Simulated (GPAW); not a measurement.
## BePd (Pm-3m): the Pd L₃ absorption edge

Aim: the near-edge shape at the Pd L₃ edge of BePd (Pm-3m), and what the core hole does to it.

Main program and level: GPAW 26.7.0; X-ray absorption from dipole matrix elements to empty bands, plane-wave PAW LDA.

Report form: the programs' logs are mostly left out.

## 1. The starting structure

Symmetry: Pm-3m, No. 221, cubic system. Conventional cell: a = 2.813 Å, b = 2.813 Å, c = 2.813 Å, α = 90.00°, β = 90.00°, γ = 90.00°. Nearest to Pd lie 8 Be at 2.44 Å. Nearest to Be lie 8 Pd at 2.44 Å. Farther neighbours are not listed.

Coordinates:

```cif
data_structure
_symmetry_space_group_name_H-M 'Pm-3m'
_symmetry_Int_Tables_number 221
_cell_length_a 2.8130
_cell_length_b 2.8130
_cell_length_c 2.8130
_cell_angle_alpha 90.000
_cell_angle_beta 90.000
_cell_angle_gamma 90.000
_cell_volume 22.26
loop_
_atom_site_label
_atom_site_type_symbol
_atom_site_symmetry_multiplicity
_atom_site_Wyckoff_symbol
_atom_site_fract_x
_atom_site_fract_y
_atom_site_fract_z
_atom_site_occupancy
Pd1 Pd 1 b 0.50000 0.50000 0.50000 1
Be1 Be 1 a 0.00000 0.00000 0.00000 1
```

## 2. The field without a hole

The ground state comes first: it tells whether the system has a gap, which decides how the excited electron is treated.

scf.py

```python
import numpy as np
from ase import Atoms
from ase.parallel import parprint, paropen
from gpaw import GPAW, PW, FermiDirac, Mixer, MixerDif, setup_paths
from gpaw.test import gen
setup_paths.insert(0, '.')
gen('Pd', name='nch2p', xcname='LDA', corehole=(2, 1, 0), write_xml=True)
from gpaw.mpi import world
world.barrier()

atoms = Atoms('PdBe',
    cell=[[2.813, 0, 0],
     [0, 2.813, 0],
     [0, 0, 2.813]],
    scaled_positions=[[0.5, 0.5, 0.5],
     [0, 0, 0]],
    pbc=True)
atoms.calc = calc = GPAW(legacy_gpaw=True, mode=PW(430, force_complex_dtype=True), xc='LDA', setups={0: 'nch2p'},
    kpts={'size': (9, 9, 9), 'gamma': True}, occupations=FermiDirac(0.05),
    charge=0, mixer=Mixer(0.1, 5, 50), maxiter=150,
    convergence={'density': 0.0001, 'eigenstates': 1e-6}, txt='scf.txt')
energy = atoms.get_potential_energy() + calc.get_reference_energy()
ef = calc.get_fermi_level()
out = dict(energy=energy, fermi=ef, forces=atoms.get_forces().tolist())
parprint(f'all-electron energy {energy:.4f} eV, Fermi level {ef:.4f} eV')
ev = np.array([[calc.get_eigenvalues(k, s) for k in range(len(calc.get_ibz_k_points()))] for s in range(calc.get_number_of_spins())])
out['homo'], out['lumo'], out['counts'] = ev[ev < ef].max(), ev[ev > ef].min(), sorted(set((ev < ef).sum((0, 2)).tolist()))
out['filled'] = (ev[:, 0] < ef).sum(1).tolist()
import json
with paropen('out.json', 'w') as f:
    json.dump(out, f)
```

On the command line:

```
> OMP_NUM_THREADS=1 mpirun -n 4 gpaw python scf.py
```

Elapsed: 5.7 s, on 4 MPI ranks of Intel Xeon Platinum 8488C (Sapphire Rapids), shared host; peak memory 0.16 GiB; 22 s of CPU time.

The mesh shows no gap, so the system is treated as a metal and the core electron is put at the Fermi level (neutral cell).

## 3. Spectrum without a core hole, Pd atom 1

Without a hole the spectrum is the empty density of states of the right symmetry on the absorber, weighted by matrix elements. It needs only the small cell and serves as the baseline. The data set with a hole of occupation 0 only carries the core orbital.

The absorber has 8 Be at 2.44 Å and 6 Pd at 2.81 Å (cube and octahedron, as in bcc, site symmetry m-3m).

xas.py

```python
import numpy as np
from ase import Atoms
from ase.parallel import parprint, paropen
from gpaw import GPAW, PW, FermiDirac, Mixer, MixerDif, setup_paths
from gpaw.test import gen
setup_paths.insert(0, '.')
gen('Pd', name='nch2p', xcname='LDA', corehole=(2, 1, 0), write_xml=True)
from gpaw.mpi import world
world.barrier()

atoms = Atoms('PdBe',
    cell=[[2.813, 0, 0],
     [0, 2.813, 0],
     [0, 0, 2.813]],
    scaled_positions=[[0.5, 0.5, 0.5],
     [0, 0, 0]],
    pbc=True)
atoms.calc = calc = GPAW(legacy_gpaw=True, mode=PW(430, force_complex_dtype=True), xc='LDA', setups={0: 'nch2p'},
    kpts={'size': (12, 12, 12), 'gamma': True}, occupations=FermiDirac(0.1),
    charge=0, mixer=Mixer(0.1, 5, 50), maxiter=150,
    convergence={'density': 0.0001, 'eigenstates': 1e-6}, txt='scf.txt')
energy = atoms.get_potential_energy() + calc.get_reference_energy()
ef = calc.get_fermi_level()
out = dict(energy=energy, fermi=ef, forces=atoms.get_forces().tolist())
parprint(f'all-electron energy {energy:.4f} eV, Fermi level {ef:.4f} eV')
ev = np.array([[calc.get_eigenvalues(k, s) for k in range(len(calc.get_ibz_k_points()))] for s in range(calc.get_number_of_spins())])
out['homo'], out['lumo'], out['counts'] = ev[ev < ef].max(), ev[ev > ef].min(), sorted(set((ev < ef).sum((0, 2)).tolist()))
out['filled'] = (ev[:, 0] < ef).sum(1).tolist()

from ase.units import Ha
from gpaw.xas import dipole_matrix_elements
nb = int(calc.get_number_of_electrons() / 2) + 22
top = nb
nscf = calc.fixed_density(kpts={'size': (9, 9, 9), 'gamma': True},
    convergence={'eigenstates': 1.0}, txt='nscf.txt')
nscf.diagonalize_full_hamiltonian(nbands=nb)
cell = atoms.cell.array
ops = [cell.T @ U.T @ np.linalg.inv(cell.T) for U in nscf.wfs.kd.symmetry.op_scc]
E = np.arange(-25, 34, 0.1)
fwhm = np.interp(E, [4, 25], [2.25, 3.5])
Y, X, zero, highest = 0, 0, 1e9, 1e9
for spin in range(nscf.get_number_of_spins()):
    wfs = nscf.wfs
    mine = wfs.bd.get_slice()  # this rank's bands
    A = dipole_matrix_elements(wfs.setups[0])
    eps = np.zeros((wfs.kd.nibzkpts, nb))
    d = np.zeros((3, A.shape[1], wfs.kd.nibzkpts, nb), complex)
    for kpt in wfs.kpt_u:
        if kpt.s == spin and 0 in kpt.P_ani:
            eps[kpt.k, mine] = kpt.eps_n * Ha
            d[:, :, kpt.k, mine] = (kpt.weight * wfs.nspins / 2) ** 0.5 * np.inner(A, kpt.P_ani[0])
    world.sum(eps)
    world.sum(d)
    T = np.einsum('amkn,bmkn->abkn', d, d.conj()).real
    T = sum(np.einsum('ai,ijkn,bj->abkn', R, T, R) for R in ops) / len(ops)
    empty = eps > ef
    zero, highest = min(zero, eps[empty].min()), min(highest, eps[:, top - 1].min())
    lines = [(eps, T, empty)] if spin == 0 else lines + [(eps, T, empty)]
for eps, T, empty in lines:
    f = np.einsum('aakn->akn', T).reshape(3, -1)
    x = eps.ravel() - zero
    w = np.interp(x, E, fwhm) / 2.35482
    g = np.exp(-0.5 * ((E[:, None] - x) / w) ** 2) / (w * (2 * np.pi) ** 0.5)
    Y = Y + (f * empty.ravel()) @ g.T
    X = X + (f * ~empty.ravel()) @ g.T
out.update(E=E.round(2).tolist(), xas=Y.tolist(), xes=X.tolist(), zero=zero, valid=highest - zero, nk=len(eps), nb=nb)
for i in range(0, len(E), 10):
    parprint(f'{E[i]:7.2f}', *(f'{v:10.3e}' for v in Y[:, i]))
import json
with paropen('out.json', 'w') as f:
    json.dump(out, f)
```

On the command line:

```
> OMP_NUM_THREADS=1 mpirun -n 4 gpaw python xas.py
```

Run time: 8.2 s. Hardware: 4 MPI ranks; peak memory 0.19 GiB; 32 s of CPU time.

The Pd L₃ spectrum, Pd atom 1, no core hole (energy from the lowest empty level; intensity scaled to a mean of 1 over the first 20 eV):

| E (eV) | intensity |
| --- | --- |
| -2.0 | 0.09 |
| -1.5 | 0.27 |
| -1.0 | 0.59 |
| -0.5 | 1.04 |
| 0.0 | 1.48 |
| 0.5 | 1.72 |
| 1.0 | 1.72 |
| 1.5 | 1.53 |
| 2.0 | 1.27 |
| 2.5 | 1.01 |
| 3.0 | 0.80 |
| 3.5 | 0.69 |
| 4.0 | 0.72 |
| 4.5 | 0.97 |
| 5.0 | 1.38 |
| 5.5 | 1.81 |
| 6.0 | 2.12 |
| 6.5 | 2.19 |
| 7.0 | 2.08 |
| 7.5 | 1.85 |
| 8.0 | 1.59 |
| 8.5 | 1.33 |
| 9.0 | 1.09 |
| 9.5 | 0.89 |
| 10.0 | 0.72 |
| 10.5 | 0.60 |
| 11.0 | 0.53 |
| 11.5 | 0.50 |
| 12.0 | 0.50 |
| 12.5 | 0.51 |
| 13.0 | 0.55 |
| 13.5 | 0.60 |
| 14.0 | 0.66 |
| 14.5 | 0.71 |
| 15.0 | 0.75 |
| 15.5 | 0.75 |
| 16.0 | 0.74 |
| 16.5 | 0.71 |
| 17.0 | 0.67 |
| 17.5 | 0.63 |
| 18.0 | 0.59 |
| 18.5 | 0.55 |
| 19.0 | 0.50 |
| 19.5 | 0.46 |
| 20.0 | 0.45 |
| 20.5 | 0.46 |
| 21.0 | 0.52 |
| 21.5 | 0.60 |
| 22.0 | 0.71 |
| 22.5 | 0.82 |
| 23.0 | 0.91 |
| 23.5 | 0.96 |
| 24.0 | 0.97 |
| 24.5 | 0.95 |
| 25.0 | 0.91 |
| 25.5 | 0.88 |
| 26.0 | 0.86 |
| 26.5 | 0.86 |
| 27.0 | 0.86 |
| 27.5 | 0.87 |
| 28.0 | 0.88 |
| 28.5 | 0.88 |
| 29.0 | 0.88 |
| 29.5 | 0.87 |
| 30.0 | 0.86 |
| 30.5 | 0.85 |
| 31.0 | 0.83 |
| 31.5 | 0.80 |
| 32.0 | 0.78 |

Main maxima below 30 eV (height): 0.8 eV (1.75), 6.4 eV (2.20), 15.4 eV (0.76) and 23.8 eV (0.97). At an L edge the dipole rule selects empty d (and weakly s) states on the absorber, and the strong line at the onset measures the empty part of its d band.

The same matrix elements for filled bands give the Pd L₃ emission of Pd atom 1 (ground-state approximation; energy from the lowest empty level, largest value 1):

| E (eV) | emission |
| --- | --- |
| -24.00 | 0.00 |
| -23.25 | 0.00 |
| -22.50 | 0.00 |
| -21.75 | 0.00 |
| -21.00 | 0.00 |
| -20.25 | 0.00 |
| -19.50 | 0.00 |
| -18.75 | 0.00 |
| -18.00 | 0.00 |
| -17.25 | 0.00 |
| -16.50 | 0.00 |
| -15.75 | 0.00 |
| -15.00 | 0.00 |
| -14.25 | 0.00 |
| -13.50 | 0.00 |
| -12.75 | 0.00 |
| -12.00 | 0.00 |
| -11.25 | 0.00 |
| -10.50 | 0.00 |
| -9.75 | 0.00 |
| -9.00 | 0.01 |
| -8.25 | 0.04 |
| -7.50 | 0.12 |
| -6.75 | 0.28 |
| -6.00 | 0.50 |
| -5.25 | 0.71 |
| -4.50 | 0.88 |
| -3.75 | 0.99 |
| -3.00 | 0.95 |
| -2.25 | 0.69 |
| -1.50 | 0.37 |
| -0.75 | 0.16 |
| 0.00 | 0.07 |
| 0.75 | 0.02 |
| 1.50 | 0.01 |
| 2.25 | 0.00 |
| 3.00 | 0.00 |

Emission maxima: -3.6 eV (1.00).

## 4. Supercell without a hole, the energy reference

The photon energy needs a difference of total energies, so the cell and mesh of the coming hole run are first run without a hole.

scf.py: that of step 2 with these lines changed.

```diff
@@ -10,11 +10,25 @@
 
-atoms = Atoms('PdBe',
-    cell=[[2.813, 0, 0],
-     [0, 2.813, 0],
-     [0, 0, 2.813]],
-    scaled_positions=[[0.5, 0.5, 0.5],
-     [0, 0, 0]],
+atoms = Atoms('Pd8Be8',
+    cell=[[5.626, 0, 0],
+     [0, 5.626, 0],
+     [0, 0, 5.626]],
+    scaled_positions=[[0.25, 0.25, 0.25],
+     [0.25, 0.25, 0.75],
+     [0.25, 0.75, 0.25],
+     [0.75, 0.25, 0.25],
+     [0.25, 0.75, 0.75],
+     [0.75, 0.25, 0.75],
+     [0.75, 0.75, 0.25],
+     [0.75, 0.75, 0.75],
+     [0, 0, 0],
+     [0, 0, 0.5],
+     [0, 0.5, 0],
+     [0.5, 0, 0],
+     [0, 0.5, 0.5],
+     [0.5, 0, 0.5],
+     [0.5, 0.5, 0],
+     [0.5, 0.5, 0.5]],
     pbc=True)
 atoms.calc = calc = GPAW(legacy_gpaw=True, mode=PW(430, force_complex_dtype=True), xc='LDA', setups={0: 'nch2p'},
-    kpts={'size': (9, 9, 9), 'gamma': True}, occupations=FermiDirac(0.05),
+    kpts={'size': (5, 5, 5), 'gamma': True}, occupations=FermiDirac(0.1),
     charge=0, mixer=Mixer(0.1, 5, 50), maxiter=150,
```

On the command line:

```
> OMP_NUM_THREADS=1 mpirun -n 4 gpaw python scf.py
```

It took 45 s on 4 MPI ranks; peak memory 0.29 GiB; 3 min of CPU time.

Reference energy: -1100015.207 eV with the cores included.

## 5. Spectrum with XCH, Pd atom 1

The holes are 5.6 Å apart. In GPAW the data set carries the hole's charge, so charge=0 means a charged cell and charge=-1 a neutral one. The excited electron is kept in the cell, where it fills the lowest empty states and screens the hole. After the field has converged, empty bands are computed with the density fixed and the dipole matrix elements are summed.

xas.py: that of step 3 with these lines changed.

```diff
@@ -6,3 +6,3 @@
 setup_paths.insert(0, '.')
-gen('Pd', name='nch2p', xcname='LDA', corehole=(2, 1, 0), write_xml=True)
+gen('Pd', name='fch2p', xcname='LDA', corehole=(2, 1, 1), write_xml=True)
 from gpaw.mpi import world
@@ -10,12 +10,26 @@
 
-atoms = Atoms('PdBe',
-    cell=[[2.813, 0, 0],
-     [0, 2.813, 0],
-     [0, 0, 2.813]],
-    scaled_positions=[[0.5, 0.5, 0.5],
-     [0, 0, 0]],
+atoms = Atoms('Pd8Be8',
+    cell=[[5.626, 0, 0],
+     [0, 5.626, 0],
+     [0, 0, 5.626]],
+    scaled_positions=[[0.25, 0.25, 0.25],
+     [0.25, 0.25, 0.75],
+     [0.25, 0.75, 0.25],
+     [0.75, 0.25, 0.25],
+     [0.25, 0.75, 0.75],
+     [0.75, 0.25, 0.75],
+     [0.75, 0.75, 0.25],
+     [0.75, 0.75, 0.75],
+     [0, 0, 0],
+     [0, 0, 0.5],
+     [0, 0.5, 0],
+     [0.5, 0, 0],
+     [0, 0.5, 0.5],
+     [0.5, 0, 0.5],
+     [0.5, 0.5, 0],
+     [0.5, 0.5, 0.5]],
     pbc=True)
-atoms.calc = calc = GPAW(legacy_gpaw=True, mode=PW(430, force_complex_dtype=True), xc='LDA', setups={0: 'nch2p'},
-    kpts={'size': (12, 12, 12), 'gamma': True}, occupations=FermiDirac(0.1),
-    charge=0, mixer=Mixer(0.1, 5, 50), maxiter=150,
+atoms.calc = calc = GPAW(legacy_gpaw=True, mode=PW(430, force_complex_dtype=True), xc='LDA', setups={0: 'fch2p'},
+    kpts={'size': (5, 5, 5), 'gamma': True}, occupations=FermiDirac(0.1),
+    charge=-1, mixer=Mixer(0.1, 5, 50), maxiter=150,
     convergence={'density': 0.0001, 'eigenstates': 1e-6}, txt='scf.txt')
@@ -31,10 +45,9 @@
 from gpaw.xas import dipole_matrix_elements
-nb = int(calc.get_number_of_electrons() / 2) + 22
-top = nb
-nscf = calc.fixed_density(kpts={'size': (9, 9, 9), 'gamma': True},
-    convergence={'eigenstates': 1.0}, txt='nscf.txt')
-nscf.diagonalize_full_hamiltonian(nbands=nb)
+nb = int(calc.get_number_of_electrons() / 2) + 149
+top, nb = nb, nb + 8 + nb // 12
+nscf = calc.fixed_density(kpts={'size': (5, 5, 5), 'gamma': True}, nbands=nb,
+    convergence={'bands': top, 'eigenstates': 5e-3}, maxiter=60, txt='nscf.txt')
 cell = atoms.cell.array
 ops = [cell.T @ U.T @ np.linalg.inv(cell.T) for U in nscf.wfs.kd.symmetry.op_scc]
-E = np.arange(-25, 34, 0.1)
+E = np.arange(-6, 34, 0.1)
 fwhm = np.interp(E, [4, 25], [2.25, 3.5])
```

On the command line:

```
> OMP_NUM_THREADS=1 mpirun -n 4 gpaw python xas.py
```

Run time: 2 min. Hardware: 4 MPI ranks; peak memory 0.44 GiB.

The Pd L₃ spectrum, Pd atom 1, excited-electron core hole (neutral cell) (energy from the lowest empty level; intensity scaled to a mean of 1 over the first 20 eV):

| E (eV) | intensity |
| --- | --- |
| -2.00 | 0.04 |
| -1.25 | 0.18 |
| -0.50 | 0.50 |
| 0.25 | 0.87 |
| 1.00 | 1.06 |
| 1.75 | 1.00 |
| 2.50 | 0.82 |
| 3.25 | 0.72 |
| 4.00 | 0.92 |
| 4.75 | 1.56 |
| 5.50 | 2.22 |
| 6.25 | 2.38 |
| 7.00 | 2.01 |
| 7.75 | 1.53 |
| 8.50 | 1.14 |
| 9.25 | 0.85 |
| 10.00 | 0.65 |
| 10.75 | 0.54 |
| 11.50 | 0.52 |
| 12.25 | 0.57 |
| 13.00 | 0.66 |
| 13.75 | 0.78 |
| 14.50 | 0.88 |
| 15.25 | 0.92 |
| 16.00 | 0.89 |
| 16.75 | 0.81 |
| 17.50 | 0.73 |
| 18.25 | 0.64 |
| 19.00 | 0.57 |
| 19.75 | 0.56 |
| 20.50 | 0.63 |
| 21.25 | 0.79 |
| 22.00 | 0.99 |
| 22.75 | 1.16 |
| 23.50 | 1.23 |
| 24.25 | 1.18 |
| 25.00 | 1.10 |
| 25.75 | 1.04 |
| 26.50 | 1.04 |
| 27.25 | 1.07 |
| 28.00 | 1.10 |
| 28.75 | 1.12 |
| 29.50 | 1.11 |
| 30.25 | 1.07 |
| 31.00 | 1.03 |
| 31.75 | 0.97 |

Main maxima below 30 eV (height): 1.2 eV (1.07), 6.0 eV (2.40), 15.2 eV (0.92), 23.6 eV (1.23) and 28.8 eV (1.12). 

## 6. Spectrum with FCH, Pd atom 1

The holes are 5.6 Å apart. In GPAW the data set carries the hole's charge, so charge=0 means a charged cell and charge=-1 a neutral one. The excited electron is left out and a uniform background balances the charge. After the field has converged, empty bands are computed with the density fixed and the dipole matrix elements are summed.

Changed against the first core-hole run: core hole to FCH.

xas.py: that of step 5 with these lines changed.

```diff
@@ -33,3 +33,3 @@
     kpts={'size': (5, 5, 5), 'gamma': True}, occupations=FermiDirac(0.1),
-    charge=-1, mixer=Mixer(0.1, 5, 50), maxiter=150,
+    charge=0, mixer=Mixer(0.1, 5, 50), maxiter=150,
     convergence={'density': 0.0001, 'eigenstates': 1e-6}, txt='scf.txt')
```

Elapsed: 1.7 min, on 4 MPI ranks; peak memory 0.44 GiB; 6.9 min of CPU time.

| E (eV) | first run | this run |
| --- | --- | --- |
| -2.0 | 0.04 | 0.03 |
| -1.0 | 0.26 | 0.23 |
| 0.0 | 0.76 | 0.74 |
| 1.0 | 1.06 | 1.10 |
| 2.0 | 0.94 | 1.01 |
| 3.0 | 0.73 | 0.76 |
| 4.0 | 0.92 | 0.79 |
| 5.0 | 1.81 | 1.51 |
| 6.0 | 2.40 | 2.30 |
| 7.0 | 2.01 | 2.16 |
| 8.0 | 1.38 | 1.53 |
| 9.0 | 0.93 | 1.04 |
| 10.0 | 0.65 | 0.71 |
| 11.0 | 0.53 | 0.54 |
| 12.0 | 0.55 | 0.53 |
| 13.0 | 0.66 | 0.62 |
| 14.0 | 0.82 | 0.76 |
| 15.0 | 0.92 | 0.89 |
| 16.0 | 0.89 | 0.90 |
| 17.0 | 0.78 | 0.81 |
| 18.0 | 0.67 | 0.70 |
| 19.0 | 0.57 | 0.59 |
| 20.0 | 0.57 | 0.55 |
| 21.0 | 0.73 | 0.66 |
| 22.0 | 0.99 | 0.90 |
| 23.0 | 1.20 | 1.14 |
| 24.0 | 1.21 | 1.21 |
| 25.0 | 1.10 | 1.12 |
| 26.0 | 1.03 | 1.03 |
| 27.0 | 1.06 | 1.03 |
| 28.0 | 1.10 | 1.08 |
| 29.0 | 1.12 | 1.11 |
| 30.0 | 1.09 | 1.09 |
| 31.0 | 1.03 | 1.04 |
| 32.0 | 0.96 | 0.97 |

The scaled spectrum changes by 8 % r.m.s. The highest intensity below 24 eV goes from 6.0 eV (2.40) to 6.4 eV (2.36).

The photon energy of the zero moves by -0.12 eV.

## 7. What the core hole does

Both curves are counted from their own zero, so only the shift of weight within the empty states shows.

| E (eV) | no hole | XCH |
| --- | --- | --- |
| -2.0 | 0.09 | 0.04 |
| -1.0 | 0.59 | 0.26 |
| 0.0 | 1.48 | 0.76 |
| 1.0 | 1.72 | 1.06 |
| 2.0 | 1.27 | 0.94 |
| 3.0 | 0.80 | 0.73 |
| 4.0 | 0.72 | 0.92 |
| 5.0 | 1.38 | 1.81 |
| 6.0 | 2.12 | 2.40 |
| 7.0 | 2.08 | 2.01 |
| 8.0 | 1.59 | 1.38 |
| 9.0 | 1.09 | 0.93 |
| 10.0 | 0.72 | 0.65 |
| 11.0 | 0.53 | 0.53 |
| 12.0 | 0.50 | 0.55 |
| 13.0 | 0.55 | 0.66 |
| 14.0 | 0.66 | 0.82 |
| 15.0 | 0.75 | 0.92 |
| 16.0 | 0.74 | 0.89 |
| 17.0 | 0.67 | 0.78 |
| 18.0 | 0.59 | 0.67 |
| 19.0 | 0.50 | 0.57 |
| 20.0 | 0.45 | 0.57 |
| 21.0 | 0.52 | 0.73 |
| 22.0 | 0.71 | 0.99 |
| 23.0 | 0.91 | 1.20 |
| 24.0 | 0.97 | 1.21 |
| 25.0 | 0.91 | 1.10 |
| 26.0 | 0.86 | 1.03 |
| 27.0 | 0.86 | 1.06 |
| 28.0 | 0.88 | 1.10 |
| 29.0 | 0.88 | 1.12 |
| 30.0 | 0.86 | 1.09 |
| 31.0 | 0.83 | 1.03 |
| 32.0 | 0.78 | 0.96 |

With each curve scaled to its own mean, the area from −2 to 6 eV with the hole is 7.7 against 9.1, and the centre of weight from −1 to 20 eV moves by +0.9 eV (first and strongest maxima below 20 eV: 0.8 eV (1.75), 6.4 eV (2.20) and 15.4 eV (0.76) without the hole, 1.2 eV (1.07), 6.0 eV (2.40) and 15.2 eV (0.92) with it): the near-edge weight falls against the higher-lying part.

## 8. Outcome

| Property | Result |
| --- | --- |
| absorber and edge | Pd L₃, atom 1 of the ground-state input (counted from 1) |
| surroundings | 8 Be at 2.44 Å and 6 Pd at 2.81 Å (cube and octahedron, as in bcc, site symmetry m-3m) |
| highest intensity below 24 eV | 6.0 eV above the zero, height 2.40 |

In words: The Pd L₃ edge of atom 1, with 8 Be at 2.44 Å and 6 Pd at 2.81 Å (cube and octahedron, as in bcc, site symmetry m-3m), has its highest intensity of the first 24 eV at 6.0 eV above the zero, 2.4 times the mean level of the first 20 eV (Gaussian full width 2.25 eV up to 4 eV, rising linearly to 3.5 eV at 25 eV). With each curve scaled to its own mean, the area from −2 to 6 eV with the hole is 7.7 against 9.1, and the centre of weight from −1 to 20 eV moves by +0.9 eV (first and strongest maxima below 20 eV: 0.8 eV (1.75), 6.4 eV (2.20) and 15.4 eV (0.76) without the hole, 1.2 eV (1.07), 6.0 eV (2.40) and 15.2 eV (0.92) with it): the near-edge weight falls against the higher-lying part. Changing the core hole to FCH alters the shape by 8 % r.m.s., so the result is insensitive to this choice. Only the L₃ part is meant: spin–orbit coupling of the core level isn't computed and the L₂ copy isn't added. The script folds with a Gaussian, whereas the core hole's own line is a Lorentzian, so the onset is too steep and the first peak too high. The holes are only 5.6 Å apart, so the shape is probably not converged with cell size; no larger cell was run here. Lifetime broadening is put in by hand, and intensities beyond about 20 eV depend on it and on the partial waves. The structure is a published determination, not relaxed.

[Logs are printed without paths, hosts, clocks, repeated set-up lines and the standing remarks that a program may print on its own settings, such as how far it seeks lower states.]

[Hosts, paths, dates, database ids (printed as entryN), source tags and the programs' standing remarks are cut or masked in the printed files.]

[Lists of maxima count a maximum above −3 eV only where it reaches 4 % of the highest in the window and stands out from its surroundings by 2 % of it (1.5 % where it reaches 55 %); shoulders and weaker maxima are passed over, and of the rest the first, up to two pre-edge ones and the few strongest are named.]
